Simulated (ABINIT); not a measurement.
# A GW chain in ABINIT: TiO2 (Anatase)

Wanted: ground state, empty states, screening and self-energy for TiO2 (Anatase).

Method: PBE and many-body steps on it, plane waves, in ABINIT 10.8.3.

**Experimental background.**

- Gap 3.22 eV: optical gap from modified Kubelka-Munk plot, exponent 1/2 (indirect); diffuse reflectance UV-Vis; powder (commercial anatase powder, 20 nm crystallites) (“Olive Leaves as Biotemplates for Enhanced Solar-Light Harvesting by a Titania-Based Solid”, 2020, pmc:7353264).

- Gap 3.14 eV: optical gap from absorption edge; single-beam photoacoustic spectroscopy; powder (commercial TIO-2 powder, 91% anatase, no rutile, 17 m2/g) (“Combined Spectroscopic Methods of Determination of Density of Electronic States: Comparative Analysis of Diffuse Reflectance Spectroelectrochemistry and Reversed Double-Beam Photoacoustic Spectroscopy”, 2021, pmc:8041308).

- Gap 3.87 eV: direct optical gap from Tauc plot; UV-vis absorption, Tauc plot; film (thin TiO2 layer grown by atomic layer deposition) (“Development of 2-in-1 Sensors for the Safety Assessment of Lithium-Ion Batteries via Early Detection of Vapors Produced by Electrolyte Solvents”, 2023, pmc:10251352).

- Gap 3.17 eV: gap from valence band edge and flat band potential; valence-band XPS and Mott-Schottky plots; film (“Enhancement of Titania Photoanode Performance by Sandwiching Copper between Two Titania Layers”, 2020, pmc:7579609).

- Gap 3.98 eV: direct quasiparticle gap around Gamma; experiment quoted from earlier work; bulk crystal (anatase, value from earlier experiment) (quoted in “Giant exciton Mott density in anatase TiO2”, 2020, arxiv:2007.10051).

This is a selection; 13 further reports are not listed.

Report form: the programs' logs are mostly left out.

### 1. Starting point

The structure is tetragonal, space group I4_1/amd (No. 141). The conventional cell has a = 3.784 Å, b = 3.784 Å, c = 9.515 Å, α = 90.00°, β = 90.00°, γ = 90.00°. Nearest to Ti lie 6 O at 1.93 to 1.98 Å. O has 3 Ti at 1.93 to 1.98 Å nearest. Farther neighbours and most contacts between anions are not listed.

The cell and positions come from the Crystallography Open Database and are kept as given unless a step says otherwise.

### 2. Ground state

This step: ABINIT 10.8.3; DFT, PBE, plane waves, norm-conserving pseudopotentials.

The ground-state density comes first.

run.abi

```
acell 3*1.0 Angstrom
rprim 
  -1.892100000000 1.892100000000 4.757300000000
  1.892100000000 -1.892100000000 4.757300000000
  1.892100000000 1.892100000000 -4.757300000000
ntypat 2
znucl 22 8
natom 6
typat 1 1 2 2 2 2
xred 
  0.000000000000 0.000000000000 0.000000000000
  0.750000000000 0.250000000000 0.500000000000
  0.208100000000 0.208100000000 0.000000000000
  0.958100000000 0.458100000000 0.500000000000
  0.541900000000 0.041900000000 0.500000000000
  0.791900000000 0.791900000000 0.000000000000
pp_dirpath "pseudos"
pseudos "Ti.upf, O.upf"
ecut 38
ngkpt 8 8 8
nshiftk 1
shiftk 0 0 0
kptopt 1
chksymbreak 0
nband 31
occopt 1
tolvrs 1e-10
nstep 60
prtwf 0
optforces 0
optstress 0
indata_prefix "in"
outdata_prefix "out"
tmpdata_prefix "tmp"
```

Run with:

```
OMP_NUM_THREADS=1 mpirun -n 8 abinit run.abi > log
```

Run time: 3.4 min. Hardware: 8 MPI ranks of Arm Neoverse N1, shared host; peak memory 1.1 GiB; 28 min of CPU time.

This step gave:

```
total energy               : -5040.0099 eV
gap                        : 2.186 eV
k of the valence top       : -0.375, 0.375, 0
k of the conduction bottom : 0, 0, 0
least direct gap           : 2.492 eV
```

The gap is indirect, with the least direct gap 0.31 eV higher.

### 3. Bands along the symmetry lines

The cheap functional maps the bands first; the places of the edges decide which points the dearer methods must see.

run.abi

```
acell 3*1.0 Angstrom
rprim 
  -1.892100000000 1.892100000000 4.757300000000
  1.892100000000 -1.892100000000 4.757300000000
  1.892100000000 1.892100000000 -4.757300000000
ntypat 2
znucl 22 8
natom 6
typat 1 1 2 2 2 2
xred 
  0.000000000000 0.000000000000 0.000000000000
  0.750000000000 0.250000000000 0.500000000000
  0.208100000000 0.208100000000 0.000000000000
  0.958100000000 0.458100000000 0.500000000000
  0.541900000000 0.041900000000 0.500000000000
  0.791900000000 0.791900000000 0.000000000000
pp_dirpath "pseudos"
pseudos "Ti.upf, O.upf"
ecut 38
iscf -2
irdden 1
kptopt 0
nkpt 76
kpt 
  0.00000000 0.00000000 0.00000000
  0.00000000 0.00000000 0.06250000
  0.00000000 0.00000000 0.12500000
  0.00000000 0.00000000 0.18750000
  0.00000000 0.00000000 0.25000000
  0.00000000 0.00000000 0.31250000
  0.00000000 0.00000000 0.37500000
  0.00000000 0.00000000 0.43750000
  0.00000000 0.00000000 0.50000000
  0.03125000 0.03125000 0.46875000
  0.06250000 0.06250000 0.43750000
  0.09375000 0.09375000 0.40625000
  0.12500000 0.12500000 0.37500000
  0.15625000 0.15625000 0.34375000
  0.18750000 0.18750000 0.31250000
  0.21875000 0.21875000 0.28125000
  0.25000000 0.25000000 0.25000000
  0.21875000 0.28125000 0.21875000
  0.18750000 0.31250000 0.18750000
  0.15625000 0.34375000 0.15625000
  0.12500000 0.37500000 0.12500000
  0.09375000 0.40625000 0.09375000
  0.06250000 0.43750000 0.06250000
  0.03125000 0.46875000 0.03125000
  0.00000000 0.50000000 0.00000000
  0.00000000 0.43750000 0.00000000
  0.00000000 0.37500000 0.00000000
  0.00000000 0.31250000 0.00000000
  0.00000000 0.25000000 0.00000000
  0.00000000 0.18750000 0.00000000
  0.00000000 0.12500000 0.00000000
  0.00000000 0.06250000 0.00000000
  0.00000000 0.00000000 0.00000000
  0.06250000 0.06250000 -0.06250000
  0.12500000 0.12500000 -0.12500000
  0.18750000 0.18750000 -0.18750000
  0.25000000 0.25000000 -0.25000000
  0.31250000 0.31250000 -0.31250000
  0.37500000 0.37500000 -0.37500000
  0.43750000 0.43750000 -0.43750000
  0.50000000 0.50000000 -0.50000000
  0.47369330 0.52630670 -0.47369330
  0.44738660 0.55261340 -0.44738660
  0.42107990 0.57892010 -0.42107990
  0.39477321 0.60522679 -0.39477321
  0.36846651 0.63153349 -0.36846651
  0.34215981 0.65784019 -0.34215981
  0.31585311 0.68414689 -0.31585311
  0.28954641 0.71045359 -0.28954641
  -0.28954641 0.28954641 0.28954641
  -0.25335311 0.25335311 0.25335311
  -0.21715981 0.21715981 0.21715981
  -0.18096651 0.18096651 0.18096651
  -0.14477320 0.14477320 0.14477320
  -0.10857990 0.10857990 0.10857990
  -0.07238660 0.07238660 0.07238660
  -0.03619330 0.03619330 0.03619330
  0.00000000 0.00000000 0.00000000
  0.00000000 0.00000000 0.50000000
  -0.00988660 0.00988660 0.50000000
  -0.01977321 0.01977321 0.50000000
  -0.02965981 0.02965981 0.50000000
  -0.03954642 0.03954642 0.50000000
  -0.04943302 0.04943302 0.50000000
  -0.05931962 0.05931962 0.50000000
  -0.06920623 0.06920623 0.50000000
  -0.07909283 0.07909283 0.50000000
  0.50000000 0.50000000 -0.07909283
  0.50000000 0.50000000 -0.13170623
  0.50000000 0.50000000 -0.18431962
  0.50000000 0.50000000 -0.23693302
  0.50000000 0.50000000 -0.28954642
  0.50000000 0.50000000 -0.34215981
  0.50000000 0.50000000 -0.39477321
  0.50000000 0.50000000 -0.44738660
  0.50000000 0.50000000 -0.50000000
istwfk *1
nband 31
nbdbuf 2
tolwfr 1e-08
nstep 40
prtwf 0
prtvol 0
indata_prefix "in"
outdata_prefix "out"
tmpdata_prefix "tmp"
```

It took 2.8 min on 8 MPI ranks; peak memory 0.79 GiB; 22 min of CPU time.

This step gave:

```
gap                        : 2.141 eV
k of the valence top       : 0, 0, 0.4375
k of the conduction bottom : 0, 0, 0
least direct gap           : 2.492 eV
```

The gap is 2.141 eV, −0.045 eV from the run before at this level.

The electronic bands at the labelled points (eV, zero at the top of the highest filled band):

| point | band 21 | band 22 | band 23 | band 24 | band 25 | band 26 | band 27 | band 28 |
| --- | --- | --- | --- | --- | --- | --- | --- | --- |
| Γ | -0.78 | -0.78 | -0.48 | -0.48 | 2.14 | 2.89 | 4.02 | 4.02 |
| halfway | -1.84 | -0.96 | -0.61 | -0.25 | 3.01 | 3.16 | 3.54 | 3.77 |
| X | -2.07 | -2.07 | -0.05 | -0.05 | 3.38 | 3.38 | 3.85 | 3.85 |
| halfway | -1.81 | -1.81 | -0.14 | -0.14 | 3.45 | 3.45 | 3.78 | 3.78 |
| P | -1.60 | -1.60 | -0.24 | -0.24 | 3.61 | 3.61 | 3.64 | 3.64 |
| halfway | -1.90 | -0.97 | -0.60 | -0.35 | 3.18 | 3.32 | 3.71 | 3.73 |
| N | -1.96 | -0.95 | -0.86 | -0.65 | 3.27 | 3.58 | 3.60 | 3.70 |
| halfway | -1.35 | -0.80 | -0.80 | -0.53 | 3.00 | 3.26 | 3.36 | 3.64 |
| Γ | -0.78 | -0.78 | -0.48 | -0.48 | 2.14 | 2.89 | 4.02 | 4.02 |
| halfway | -1.08 | -1.08 | -0.25 | -0.25 | 2.24 | 2.77 | 3.86 | 3.86 |
| M | -1.27 | -1.27 | -0.14 | -0.14 | 2.50 | 2.50 | 3.81 | 3.81 |
| halfway | -1.32 | -0.72 | -0.61 | -0.57 | 2.76 | 3.23 | 3.44 | 3.58 |
| S | -1.20 | -0.94 | -0.91 | -0.84 | 3.24 | 3.52 | 3.60 | 3.66 |
| jump to S0 | -1.20 | -0.94 | -0.91 | -0.84 | 3.24 | 3.52 | 3.60 | 3.66 |
| halfway | -1.49 | -0.92 | -0.84 | -0.58 | 3.15 | 3.34 | 3.37 | 3.66 |
| Γ | -0.78 | -0.78 | -0.48 | -0.48 | 2.14 | 2.89 | 4.02 | 4.02 |
| jump to X | -2.07 | -2.07 | -0.05 | -0.05 | 3.38 | 3.38 | 3.85 | 3.85 |
| halfway | -2.02 | -2.02 | -0.06 | -0.06 | 3.37 | 3.37 | 3.83 | 3.83 |
| R | -1.91 | -1.91 | -0.09 | -0.09 | 3.35 | 3.35 | 3.79 | 3.79 |
| jump to G | -1.91 | -1.91 | -0.09 | -0.09 | 3.35 | 3.35 | 3.79 | 3.79 |
| halfway | -1.09 | -1.09 | -0.53 | -0.53 | 3.08 | 3.08 | 3.58 | 3.58 |
| M | -1.27 | -1.27 | -0.14 | -0.14 | 2.50 | 2.50 | 3.81 | 3.81 |

### 4. Empty states on the mesh, 4×4×4 mesh, 116 bands

The sums over transitions need many empty states on a uniform mesh; this step solves for them.

run.abi

```
acell 3*1.0 Angstrom
rprim 
  -1.892100000000 1.892100000000 4.757300000000
  1.892100000000 -1.892100000000 4.757300000000
  1.892100000000 1.892100000000 -4.757300000000
ntypat 2
znucl 22 8
natom 6
typat 1 1 2 2 2 2
xred 
  0.000000000000 0.000000000000 0.000000000000
  0.750000000000 0.250000000000 0.500000000000
  0.208100000000 0.208100000000 0.000000000000
  0.958100000000 0.458100000000 0.500000000000
  0.541900000000 0.041900000000 0.500000000000
  0.791900000000 0.791900000000 0.000000000000
pp_dirpath "pseudos"
pseudos "Ti.upf, O.upf"
ecut 38
ngkpt 4 4 4
nshiftk 1
shiftk 0 0 0
kptopt 1
chksymbreak 0
iscf -2
irdden 1
istwfk *1
nband 116
nbdbuf 10
tolwfr 1e-09
nstep 60
prtvol 0
indata_prefix "in"
outdata_prefix "out"
tmpdata_prefix "tmp"
```

It took 78 s on 8 MPI ranks; peak memory 0.76 GiB; 10 min of CPU time.

Numbers from this step:

```
gap                                                           : 2.189 eV
k of the valence top                                          : 0.5, 0.5, 0
k of the conduction bottom                                    : 0, 0, 0
least direct gap                                              : 2.492 eV
k points computed                                             : 13
lowest point of the top converged band, above the valence top : 56.3774 eV
```

On this mesh the gap is 2.189 eV.

### 5. Screening, 4×4×4 mesh, 106 bands, screening to 130.6 eV

The RPA dielectric matrix is built and inverted for each q.

This step: RPA screening on PBE, plane waves, norm-conserving pseudopotentials.

run.abi: that of step 4 with these lines changed.

```diff
@@ -24,10 +24,11 @@
 chksymbreak 0
-iscf -2
-irdden 1
 istwfk *1
-nband 116
-nbdbuf 10
-tolwfr 1e-09
-nstep 60
-prtvol 0
+occopt 1
+irdwfk 1
+optdriver 3
+nband 106
+ecuteps 4.8
+inclvkb 2
+awtr 1
+symchi 1
 indata_prefix "in"
```

Wall time 25 min (8 MPI ranks); peak memory 22 GiB; 3.3 h of CPU time.

This step gave:

| Quantity | Value |
| --- | --- |
| ε∞ with local fields, on this mesh, along the program's q direction | 6.684 |
| the same without local fields | 7.037 |
| plasma frequency | 31.17 eV |
| plane waves in the screening matrix | 213 |

Local fields lower ε∞ by 5 %.

### 6. Self-energy, 4×4×4 mesh, 106 bands, screening to 130.6 eV

The self-energy is evaluated for the states that the input lists, and the levels follow from it, in one-shot runs by the linearised quasiparticle equation.

This step: G0W0 on PBE, plane waves, norm-conserving pseudopotentials.

run.abi: that of step 5 with these lines changed.

```diff
@@ -27,8 +27,19 @@
 irdwfk 1
-optdriver 3
+optdriver 4
 nband 106
+gwcalctyp 0
+ecutsigx 38
+symsigma 1
+nkptgw 3
+kptgw 
+  0.5000000000 0.5000000000 0.0000000000
+  0.0000000000 0.0000000000 0.0000000000
+  -0.2500000000 -0.2500000000 0.2500000000
+bdgw 
+  23 26
+  23 26
+  23 26
 ecuteps 4.8
-inclvkb 2
-awtr 1
-symchi 1
+irdscr 1
+ppmodel 1
 indata_prefix "in"
```

It took 47 s on 8 MPI ranks; peak memory 10 GiB; 6.2 min of CPU time.

This step gave:

| Quantity | Value |
| --- | --- |
| G0W0 gap on the points computed | 3.711 eV |
| starting gap on the mesh | 2.189 eV |
| k of the valence top | 0.5, 0.5, 0 |
| k of the conduction bottom | 0, 0, 0 |
| Z at the valence top | 0.764 |
| Z at the conduction bottom | 0.786 |
| least direct G0W0 gap on the computed points | 4.05 eV |

The gap on the mesh goes from 2.19 eV to 3.71 eV, a correction of +1.52 eV.

Limits: finite bands, cutoff and mesh. v1 is the top filled band, c1 the lowest empty one. Levels before and after the correction, in eV, zero at the valence-band top of each column:

|  | conduction bottom | valence top |
| --- | --- | --- |
| Kohn-Sham | 2.19 | 0.00 |
| G0W0 | 3.71 | 0.00 |

|  | level | energy (eV) |
| --- | --- | --- |
| Kohn-Sham | (0.5 0.5 0) v2-v1 | 0.000 |
| Kohn-Sham | (0.5 0.5 0) c1-c2 | 3.429 |
| Kohn-Sham | Γ v2-v1 | -0.429 |
| Kohn-Sham | Γ c1 | 2.189 |
| Kohn-Sham | Γ c2 | 2.935 |
| G0W0 | (0.5 0.5 0) v2-v1 | 0.000 |
| G0W0 | (0.5 0.5 0) c1-c2 | 5.201 |
| G0W0 | Γ v2-v1 | -0.507 |
| G0W0 | Γ c1 | 3.711 |
| G0W0 | Γ c2 | 4.652 |

### 7. Where the time went

Times are wall times on 8 MPI ranks of Arm Neoverse N1, shared host, good to a factor of about two.

| step | time | share | memory (GiB) |
| --- | --- | --- | --- |
| ground state | 3.4 min | 10 % | 1.1 |
| bands along the symmetry lines | 2.8 min | 8 % | 0.79 |
| empty states on the mesh | 78 s | 4 % | 0.76 |
| screening | 25 min | 75 % | 22 |
| self-energy | 47 s | 2 % | 10 |

### 8. What came out

```
PBE gap                              : 2.14 eV, indirect
G0W0 gap on the mesh                 : 3.71 eV
G0W0 gap over the zone (rigid shift) : 3.66 eV
GW settings                          : 4×4×4 mesh, 106 bands, screening to 130.6 eV, Godby-Needs plasmon pole
known limits                         : not at the basis limit
```

G0W0 moves the gap on the mesh from 2.19 eV to 3.71 eV (+1.52 eV), with Z of 0.76 and 0.79 at the edges. The mesh misses the band edges by 0.05 eV in all; a rigid shift gives 3.66 eV for the zone. Local fields lower the RPA ε∞ on this mesh from 7.04 to 6.68. Only 3 of the mesh's irreducible points were corrected, so a valley elsewhere could overtake. The dearest step here is «screening». Against experiment, by G0W0@PBE: the gap of 3.66 eV lies +0.44 eV from the measured 3.22 eV (indirect, 2020); the gap of 3.66 eV lies +0.52 eV from the measured 3.14 eV (optical, 2021); the direct gap of 4.05 eV lies +0.18 eV from the measured 3.87 eV (direct, 2023); the gap of 3.66 eV lies +0.49 eV from the measured 3.17 eV (kind not stated, 2020); the direct gap of 4.05 eV lies +0.07 eV from the measured 3.98 eV (electronic, quoted 2020). An exciton line or allowed optical edge lies below the quasiparticle gap by the binding energy; a forbidden edge can push the onset above it. The calculation has static nuclei and no excitons; a measured gap holds zero-point and thermal motion, which mostly lowers it. Bands and cutoff are finite, so the gap is not at the basis limit. The miss can reach some tenths of an eV and take either sign; the mesh is an error of its own. In the G0W0 run levels were corrected at 3 k points alone, so a gap called «on the mesh» is the least over those, and an edge elsewhere would be missed.

[Paths, hosts, dates, memory and timing lines, banners, echoed tables and standing remarks are left out of the program output.]

[Logs are printed without paths, hosts, clocks, repeated set-up lines and the standing remarks that a program may print on its own settings, such as how far it seeks lower states.]

[Runs of the session that timed out or met a known fault of the program may be left out.]

[Hosts, paths, dates, database ids (printed as entryN), source tags and the programs' standing remarks are cut or masked in the printed files.]

[G0W0 gaps are taken among the corrected bands and points alone; a level outside them can change the order at an edge.]

[Where the unnamed code stands beside ABINIT at settings called matched, ABINIT's density can come from a denser mesh and the files from another edition; pairs whose starting gaps differed by over 0.03 eV were left out, so agreement reads better than it is.]
